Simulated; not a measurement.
**How NaI (Fm-3m) expands on warming**

How much does NaI expand with temperature?

Measurements to reproduce:
- volume expansion coefficient 135 1e-6/K near room temperature (given in “Descriptors for thermal expansion in solids”, 2017, arXiv:1701.03966)

Calculated with an electronic-structure code; DFT LDA, scalar-relativistic, plane waves, PAW.

## 1. Set-up

Symmetry: Fm-3m, No. 225, cubic system. The conventional cell has a = 6.473 Å, b = 6.473 Å, c = 6.473 Å, α = 90.00°, β = 90.00°, γ = 90.00°. Nearest to Na lie 6 I at 3.24 Å. I has 6 Na at 3.24 Å nearest. Farther neighbours and most contacts between anions are not listed.

## 2. A first coarse run

Before spending time, one coarse run tells the gap and the pressure of the starting cell.

File input.yaml:

```yaml
crystal:
  lattice:
    - [0.0, 3.2364, 3.2364]
    - [3.2364, 0.0, 3.2364]
    - [3.2364, 3.2364, 0.0]
  atoms:
    - { symbol: Na, position: [0.0, 0.0, 0.0] }
    - { symbol: I, position: [0.5, 0.5, 0.5] }
kpoints:
  mp_grid: { grid: [6, 6, 6] }
hamiltonian:
  xc: lda
scf:
  occupations: { method: gaussian, width: 0.1 }
output:
  forces: true
  stress: true
  eigenvalues: true
```

Command:

```
$ dft run input.yaml --threads 4 --pin off --max-ram 16384MiB --backend cpu --events-out ev --progress --plain --runs-dir out
```

Numbers of over 12 decimals in the logs are rounded to 6 here.

The program printed:

```text
Engine: dft, x86_64-unknown-linux-gnu
Pseudopotentials: kind: paw
Pseudopotential: Na, paw, valence charge 9, recommended cutoff 420 eV (normal), Na.paw
Pseudopotential: I, paw, valence charge 17, recommended cutoff 420 eV (normal), I.paw
Functional definition: SPW92
  exchange = slater_x
  correlation = pw_c
Crystal: 2 atoms, lattice volume = 67.798 Å³
Basis set: ecut = 420 eV, 1363 PW (Γ)
Bands: 17, of which v1, the nominal top of the filled ones, is band 13 counted from 1 (12 counted from 0)
Symmetry: 48 space group operations
Space group: Fm-3m (ITA 225), of the structure as read, at distance tolerance 4.1e-5 Å
k-points: 16 of 216
Non-local potential: Na, projectors of the file, l = 0: 3, l = 1: 2, l = 2: 1
Non-local potential: I, projectors of the file, l = 0: 2, l = 1: 2, l = 2: 2, l = 3: 2
PAW form: soft (Blöchl's): semilocal exchange-correlation on the pseudo side does not see the compensation charge
PAW frozen core: Na, regenerated for the run's functional, and the local potential with it (the file was generated under x = pbe(κ = 0.804, μ = 0.219515), c = pbe(β = 0.066725))
PAW frozen core: I, regenerated for the run's functional, and the local potential with it (the file was generated under x = pbe(κ = 0.804, μ = 0.219515), c = pbe(β = 0.066725))
PAW one-centre angular grid: Na, 110 points (default); XC on 64 Gauss nodes
PAW one-centre angular grid: I, 590 points (default); XC on 64 Gauss nodes
Initial density: superposition of atomic densities (neutral atoms: chi_scale 0, normalization atom), corrected by the library's trained network
Initial wavefunctions: pseudopotential atomic-orbital guess
Functional: x = slater, c = lda
SCF iter   1: F=—  HF=-8824.979557 eV  |F-HF|=—  |Δ(HF+E_count)|=         —  Δρ=5.26e-3  dr2=7.51e-3  ethr=1.77e-3  ⟨swp⟩=5.8  Hψ=1459  notcnv=0
preconditioner: auto → none  [insulator: Δε(μ)=3.323 eV  Ē_g=10.446 eV  σ=0.100 eV  W_gap=1.00  n_scr=14 (ndim 8)  ℏωp=12.8 eV  f_vac=0.068  D(μ)=0.00/eV (n_scr^D=0)  ε∞_Penn≈2.5]
SCF iter   2: F=—  HF=-8824.974754 eV  |F-HF|=—  |Δ(HF+E_count)|=   4.80e-3  Δρ=1.90e-3  dr2=1.68e-3  ethr=2.89e-5  ⟨swp⟩=2.1  Hψ=593  notcnv=0
SCF iter   3: F=—  HF=-8824.974473 eV  |F-HF|=—  |Δ(HF+E_count)|=   2.81e-4  Δρ=6.79e-4  dr2=2.57e-4  ethr=6.45e-6  ⟨swp⟩=2.2  Hψ=440  notcnv=0
SCF iter   4: F=—  HF=-8824.974392 eV  |F-HF|=—  |Δ(HF+E_count)|=   8.13e-5  Δρ=2.09e-4  dr2=1.40e-5  ethr=9.87e-7  ⟨swp⟩=2.6  Hψ=389  notcnv=0
SCF iter   5: F=—  HF=-8824.974394 eV  |F-HF|=—  |Δ(HF+E_count)|=   2.22e-6  Δρ=1.21e-5  dr2=1.37e-7  ethr=5.39e-8  ⟨swp⟩=1.1  Hψ=276  notcnv=0
SCF iter   6: F=-8824.974394 eV  HF=-8824.974394 eV  |F-HF|=5.43e-9  |Δ(HF+E_count)|=   1.03e-8  Δρ=3.06e-6  dr2=6.89e-9  ethr=3.85e-10  ⟨swp⟩=5.8  Hψ=1154  notcnv=0
SCF 1 converged in 6 iterations: F = -8824.974394 eV  dr2 = 6.89e-9
  greatest PAW one-centre occupation: 1.000 electrons in one spin orbital (limit 2), on the I atom at site 1 (counted from 0), in its partial waves of l = 2
SCF converged after 6 iterations
Free energy (F): -8824.974394 eV
Harris-Foulkes:  -8824.974394 eV  (|F-HF|=5.43e-9)
Internal energy: -8824.974394 eV  (E = F + TS)
E sigma→0 (E₀):  -8824.974394 eV
Fermi energy:    4.442581 eV
--- Per-component energies (eV) ---
  E_band       = -619.891509
  E_kinetic    = 310.456339
  E_local      = -3356.109309  (includes V_loc(G=0)·N_el)
  E_nonlocal   = 31.348121
  E_hartree    = 1517.054772
  E_xc         = -165.444759
  E_vxc        = -178.323104  (∫ρ·V_xc dr)
  E_paw        = -4905.351595  (= ΣΔE_a)
  E_vpaw       = -461.377936  (= ΣTr[D̂ρ^β])
  E_aug_tail   = 0.000050  (compensation charges beyond the density's cutoff)
  E_ewald      = -2257.850118
  E_core_change = 0.922105  (= ΣΔE_core)
  E_smearing   = -0.000000  (= −TS)
  E_closure    = 0.000000  (closes the sum)
  Σ components = -8824.974394   (vs F -8824.974394, Δ=0.00e0)
--- Forces (eV/Å), atoms counted from 1 ---
  atom   1  Na    -0.00000000     0.00000000     0.00000000
  atom   2  I      0.00000000    -0.00000000    -0.00000000
  max |Σ_I F_I| component: 7.06e-29 eV/Å
--- Stress (GPa, compression-positive) ---
       -1.637343      -0.000000       0.000000
        0.000000      -1.637343      -0.000000
        0.000000      -0.000000      -1.637343
  P = ⅓ Tr σ = -1.6373 GPa (-16.373 kbar)
--- Band table (eV; the first three rows and the last of 16) ---
  k-point 0: bands = [... 9 lower, -8.3504, 2.7745, 2.7745, 2.7745, 6.1074, 10.6109, 10.6109, 10.6109]
  k-point 1: bands = [... 9 lower, -8.2769, 2.0057, 2.6981, 2.6981, 6.9494, 10.0831, 10.7947, 10.7947]
  k-point 2: bands = [... 9 lower, -8.1214, 0.9572, 2.5556, 2.5556, 7.6354, 10.3486, 10.3486, 10.5650]
  k-point 15: bands = [... 9 lower, -7.9562, 1.0624, 1.6408, 1.8601, 7.9290, 9.1259, 11.1705, 11.2069]
```

Run time: 1.4 s. Hardware: 4 threads of Intel Xeon Platinum 8488C (Sapphire Rapids), shared host; peak memory 0.36 GiB.

Numbers from this step:

```
pressure          : -1.637 GPa
gap on the k-mesh : 3.333 eV
volume per atom   : 33.90 Å³
```

The start is under -1.6 GPa at this level and looks like an insulator or semiconductor on this mesh.

## 3. Finding the static equilibrium

Phonons are second derivatives about a minimum, so cell and atoms are relaxed first, inside the symmetry of the start.

input.yaml, the sections that differ from step 2:

```yaml
scf:
  occupations: { method: gaussian, width: 0.02 }
output:
  forces: true
  stress: true
  eigenvalues: true
  write_density: true
  write_potential: true
  elf: true
  volumetric_format: npy
relax:
  adjacent_minimum: "off"
  f_tol: 0.005
  max_steps: 80
  cell: { stress_tol: 0.05 }
# crystal, kpoints, hamiltonian: as in step 2
```

The program printed:

```text
[...]
Crystal: 2 atoms, lattice volume = 67.798 Å³
Basis set: ecut = 420 eV, 1363 PW (Γ)
Bands: 17, of which v1, the nominal top of the filled ones, is band 13 counted from 1 (12 counted from 0)
Symmetry: 48 space group operations
[...]
k-points: 16 of 216
[...]
SCF iter   1: F=—  HF=-8824.979585 eV  |F-HF|=—  |Δ(HF+E_count)|=         —  Δρ=5.25e-3  dr2=7.50e-3  ethr=1.77e-3  ⟨swp⟩=6.2  Hψ=1483  notcnv=0
[...]
SCF iter   6: F=-8824.974394 eV  HF=-8824.974394 eV  |F-HF|=5.92e-9  |Δ(HF+E_count)|=   7.01e-9  Δρ=3.29e-6  dr2=7.60e-9  ethr=3.85e-10  ⟨swp⟩=10.3  Hψ=1873  notcnv=0
SCF 1 converged in 6 iterations: F = -8824.974394 eV  dr2 = 7.60e-9
[...]
relax step   1: F+E_penalty+E_count = -8824.97439401 eV  Δ(F+E_penalty+E_count) = +0.000e0 eV  max|allowed force component| = 7.810e-29 eV/Å  Δτ_max = 0.0000 Å  P = -1.637 GPa  Ω = 67.798 Å³  (6 SCF iters, dr2 threshold 1.00e-7 eV, accepted)
Crystal: 2 atoms, lattice volume = 64.528 Å³
Basis set: ecut = 420 eV, 1243 PW (Γ)
[...]
iter 1 solved again at ethr=1.26e-5 eV; its pass at ethr=3.10e-3 eV (dr2=3.29e-3 eV) is discarded
[...]
SCF iter   5: F=-8825.001406 eV  HF=-8825.001406 eV  |F-HF|=1.67e-10  |Δ(HF+E_count)|=   1.11e-7  Δρ=6.25e-6  dr2=1.74e-8  ethr=7.69e-10  ⟨swp⟩=10.8  Hψ=2091  notcnv=0
SCF 2 converged in 5 iterations: F = -8825.001406 eV  dr2 = 1.74e-8
relax step   2: F+E_penalty+E_count = -8825.00140554 eV  Δ(F+E_penalty+E_count) = -2.701e-2 eV  max|allowed force component| = 1.531e-29 eV/Å  Δτ_max = 0.0000 Å  P = -0.936 GPa  Ω = 64.528 Å³  energy of the carried Pulay correction = +3.782e-4 eV  (5 SCF iters, dr2 threshold 2.00e-7 eV, accepted)
Crystal: 2 atoms, lattice volume = 60.631 Å³
[...]
SCF iter   5: F=-8825.011154 eV  HF=-8825.011154 eV  |F-HF|=1.28e-9  |Δ(HF+E_count)|=   1.56e-7  Δρ=7.43e-6  dr2=1.97e-8  ethr=7.69e-10  ⟨swp⟩=10.9  Hψ=2081  notcnv=0
SCF 3 converged in 5 iterations: F = -8825.011154 eV  dr2 = 1.97e-8
relax step   3: F+E_penalty+E_count = -8825.01115431 eV  Δ(F+E_penalty+E_count) = -9.749e-3 eV  max|allowed force component| = 2.227e-29 eV/Å  Δτ_max = 0.0000 Å  P = +0.246 GPa  Ω = 60.631 Å³  energy of the carried Pulay correction = +8.541e-4 eV  (5 SCF iters, dr2 threshold 2.00e-7 eV, accepted)
[...]
relax step   4: F+E_penalty+E_count = -8825.01158449 eV  Δ(F+E_penalty+E_count) = -4.302e-4 eV  max|allowed force component| = 1.910e-29 eV/Å  Δτ_max = 0.0000 Å  P = -0.024 GPa  Ω = 61.403 Å³  energy of the carried Pulay correction = +7.575e-4 eV  (4 SCF iters, dr2 threshold 1.51e-7 eV, accepted)
[...]
SCF iter   1: F=—  HF=-8825.010781 eV  |F-HF|=—  |Δ(HF+E_count)|=         —  Δρ=7.56e-5  dr2=6.19e-7  ethr=3.59e-6  ⟨swp⟩=2.4  Hψ=2124  notcnv=0
eigensolver tolerance schedule: the retry pair's looser diagonalisation over-reported the residual by 1507.87 of it (diagonalisation noise at an unbounded share of the residual, at the tolerance the schedule requests for it); recorded, not acted on — ethr = c·dr2/N_el stays at c = 1.0e-1
[...]
SCF iter   2: F=—  HF=-8825.010782 eV  |F-HF|=—  |Δ(HF+E_count)|=   1.07e-6  Δρ=3.57e-5  dr2=1.04e-7  ethr=2.38e-9  ⟨swp⟩=2.2  Hψ=496  notcnv=0
[...]
SCF iter   5: F=-8825.010782 eV  HF=-8825.010782 eV  |F-HF|=3.64e-12  |Δ(HF+E_count)|=  1.64e-10  Δρ=1.92e-7  dr2=8.11e-12  ethr=1.00e-12  ⟨swp⟩=6.7  Hψ=1289  notcnv=0
SCF 5 converged in 5 iterations: F = -8825.010782 eV  dr2 = 8.11e-12
relax step   5: F+E_penalty+E_count = -8825.01078197 eV  Δ(F+E_penalty+E_count) = +8.025e-4 eV  max|allowed force component| = 1.998e-29 eV/Å  Δτ_max = 0.0000 Å  P = -0.024 GPa  Ω = 61.403 Å³  stress off target by 2.41e-2 GPa  SCF on the basis re-selected at this cell (its energy is not comparable with the rows above)  (5 SCF iters)
basis re-selected at this cell: Δ(F+E_penalty+E_count) = +8.025e-4 eV, ΔP = -0.000 GPa vs the last step (what re-selecting the basis moved, of the pressure what is left beyond the Pulay correction that the steps carried, after the strain that the cell walked since its last selection, with what the two solves' SCF thresholds leave and, on support functions, any second-order correction that the steps lacked; it is no measure of the basis error at this ecutwfc). The dense FFT grid was sized anew with the basis: this SCF ran on 30×30×30 points, the steps before it on 32×32×32, so part of this shift can come from that change (see relax.cell in the input reference). [rest of the remark cut]
SCF converged after 5 iterations
Free energy (F): -8825.010782 eV
[...]
Internal energy: -8825.010782 eV  (E = F + TS)
E sigma→0 (E₀):  -8825.010782 eV
Fermi energy:    5.545330 eV
[...]
--- Stress (GPa, compression-positive) ---
       -0.024073      -0.000000      -0.000000
       -0.000000      -0.024073       0.000000
       -0.000000       0.000000      -0.024073
  P = ⅓ Tr σ = -0.0241 GPa (-0.241 kbar)
--- Band table (eV; the first three rows and the last of 16) ---
  k-point 0: bands = [... 9 lower, -7.6655, 3.7374, 3.7374, 3.7374, 7.3531, 11.5741, 11.5741, 11.5741]
  k-point 1: bands = [... 9 lower, -7.5683, 2.8404, 3.6419, 3.6419, 8.2445, 11.0930, 11.8063, 11.8063]
  k-point 2: bands = [... 9 lower, -7.3593, 1.6170, 3.4660, 3.4660, 8.7177, 11.4034, 11.4034, 12.0363]
  k-point 15: bands = [... 9 lower, -7.1380, 1.7130, 2.3845, 2.6456, 9.0615, 10.0575, 12.4680, 12.4963]
--- Relaxed structure (4 steps of the walk, 4 accepted, 1 SCFs on fresh bases) ---
  F+E_penalty+E_count = -8825.01078197 eV   max|allowed force component| = 1.998e-29 eV/Å   (the final SCF, on the basis selected at the relaxed cell)
  cell:  # Å, volume = 61.4032 Å³
    - [0, 3.131269, 3.131269]
    - [3.131269, 0, 3.131269]
    - [3.131269, 3.131269, 0]
  atoms:
    - { symbol: Na, position: [0, 0, 0] }
    - { symbol: I, position: [0.5, 0.5, 0.5] }
```

Wall time 1.6 s (4 threads); peak memory 0.4 GiB; 4.7 s of CPU time.

The steps of the relaxation:

```csv
step,energy less that of the first step (eV),largest force component (eV/Å),pressure (GPa),volume (Å³)
1,0.0000,0.0000,-1.64,67.80
2,-0.0270,0.0000,-0.94,64.53
3,-0.0368,0.0000,0.25,60.63
4,-0.0372,0.0000,-0.02,61.40
5*,-0.0364,0.0000,-0.02,61.40
```

Relaxation steps marked * repeat the geometry before them on a plane-wave basis chosen anew for their cell, so energy and pressure can jump there.

The run keeps the 48 symmetry operations that it works with, so distortions that break them were not tested.

```csv
"conventional cell, symmetrised",before,after,change
a (Å),6.473,6.263,-3.2 %
b (Å),6.473,6.263,-3.2 %
c (Å),6.473,6.263,-3.2 %
volume (Å³/atom),33.90,30.70,-9.4 %
```

Final coordinates:

```
Na I
1.0
     0.00000    3.13127    3.13127
     3.13127    0.00000    3.13127
     3.13127    3.13127    0.00000
Na I
1 1
Direct
  0.00000 0.00000 0.00000
  0.50000 0.50000 0.50000
```

This step gave:

- pressure: -0.02407 GPa
- gap on the k-mesh: 3.616 eV
- volume per atom: 30.70 Å³

Electrostatic potential energy in the ac plane of the conventional cell at fractional y = 0.000, with atoms of Na and I within 0.2 Å of it. With pseudopotentials it is smooth inside the atoms' cores, unlike the true potential.

Ten even steps from '_' (-40 eV) to '@' (9 eV), each cell a mean:
```
__::%%@@@@%%++##@@@@++**@@@@%%++__
==##%%@@@@@@**++**++++%%@@@@@@%%++
%%@@@@@@@@@@%%##****%%@@@@@@@@@@%%
@@@@@@@@@@@@@@@@@@@@@@@@@@@@@@@@@@
@@@@@@@@@@@@@@@@@@@@@@@@@@@@@@@@@@
**##%%@@@@@@@@@@%%%%@@@@@@@@@@%%**
**++##@@@@@@%%##++**%%@@@@@@%%++++
@@##++%%@@@@##::____**%%@@@@**++@@
@@%%++%%@@@@##..____++%%@@@@****@@
%%****%%@@@@%%==..::##@@@@@@##++##
++**%%@@@@@@@@%%####%%@@@@@@%%**++
%%%%@@@@@@@@@@@@@@@@@@@@@@@@@@@@%%
@@@@@@@@@@@@@@@@@@@@@@@@@@@@@@@@@@
@@@@@@@@@@@@@@%%%%%%@@@@@@@@@@@@@@
##%%@@@@@@@@%%**++++##%%@@@@@@%%%%
..++%%@@@@%%****%%##++##@@@@@@##::
__..##@@@@%%++%%@@@@****@@@@%%==__
```
Columns run along a (6.3 Å; values clipped at the 3rd and 97th percentile), rows up along c (6.3 Å), edges of the conventional cell, whose origin can differ from the input's. Atoms in or near the plane, at fractional coordinates: Na at (0.00, 0.00), Na at (0.50, 0.50), I at (0.50, 0.00), I at (0.00, 0.50).

Valence density in the ac plane of the conventional cell at fractional y = 0.000, with atoms of Na and I within 0.2 Å of it. It is the smooth field of the valence electrons, not physical close to the nuclei.

Values in e/Å³, 9 rows by 16 columns, each cell a mean:
```
 7  2  0  0  0  0  2  7  9  3  1  0  0  0  1  5
 0  0  0  0  0  0  0  1  1  0  0  0  0  0  0  0
 0  0  0  0  0  0  0  0  0  0  0  0  0  0  0  0
 5  2  1  0  0  0  0  2  3  1  0  0  0  0  1  4
15  6  1  0  0  0  1 11 15  4  0  0  0  1  3 12
 2  1  0  0  0  0  0  1  1  0  0  0  0  0  1  2
 0  0  0  0  0  0  0  0  0  0  0  0  0  0  0  0
 0  0  0  0  0  0  0  1  1  1  0  0  0  0  0  0
12  3  0  0  0  1  2 10 12  5  1  0  0  0  1  8
```
Columns run along a (6.3 Å), rows up along c (6.3 Å), edges of the conventional cell, whose origin can differ from the input's. Atoms in or near the plane, at fractional coordinates: Na at (0.00, 0.00), Na at (0.50, 0.50), I at (0.50, 0.00), I at (0.00, 0.50).

ELF in the ac plane of the conventional cell at fractional y = 0.000, with atoms of Na and I within 0.2 Å of it. It is the smooth field of the valence electrons, not physical close to the nuclei.

Values, 9 rows by 16 columns, each cell a mean:
```
0.49 0.45 0.10 0.18 0.65 0.72 0.59 0.40 0.37 0.51 0.68 0.74 0.39 0.05 0.32 0.50
0.16 0.12 0.08 0.09 0.31 0.60 0.71 0.72 0.71 0.72 0.68 0.45 0.15 0.06 0.10 0.15
0.70 0.69 0.57 0.31 0.11 0.13 0.22 0.26 0.27 0.24 0.16 0.08 0.20 0.48 0.66 0.70
0.46 0.58 0.70 0.70 0.35 0.04 0.20 0.42 0.44 0.33 0.07 0.16 0.61 0.74 0.64 0.51
0.29 0.40 0.65 0.75 0.42 0.07 0.45 0.48 0.39 0.55 0.17 0.19 0.69 0.71 0.53 0.28
0.57 0.65 0.72 0.66 0.29 0.04 0.12 0.29 0.33 0.20 0.04 0.14 0.53 0.72 0.68 0.60
0.61 0.58 0.45 0.20 0.09 0.21 0.37 0.43 0.43 0.41 0.29 0.13 0.14 0.35 0.54 0.60
0.20 0.12 0.04 0.11 0.42 0.69 0.72 0.68 0.67 0.70 0.71 0.56 0.23 0.04 0.07 0.17
0.44 0.52 0.15 0.18 0.68 0.72 0.56 0.33 0.33 0.44 0.66 0.75 0.41 0.06 0.40 0.51
```
Columns run along a (6.3 Å), rows up along c (6.3 Å), edges of the conventional cell, whose origin can differ from the input's. Atoms in or near the plane, at fractional coordinates: Na at (0.00, 0.00), Na at (0.50, 0.50), I at (0.50, 0.00), I at (0.00, 0.50).

The relaxation ends with a pressure of -0.02 GPa.

[end of part 1 of 5]

[Logs are printed without paths, hosts, clocks, repeated set-up lines and the standing remarks that a program may print on its own settings, such as how far it seeks lower states.]

[Hosts, paths, dates, database ids (printed as entryN), source tags and the programs' standing remarks are cut or masked in the printed files.]

[A step with changed settings may run another functional than the one named; its input shows which.]
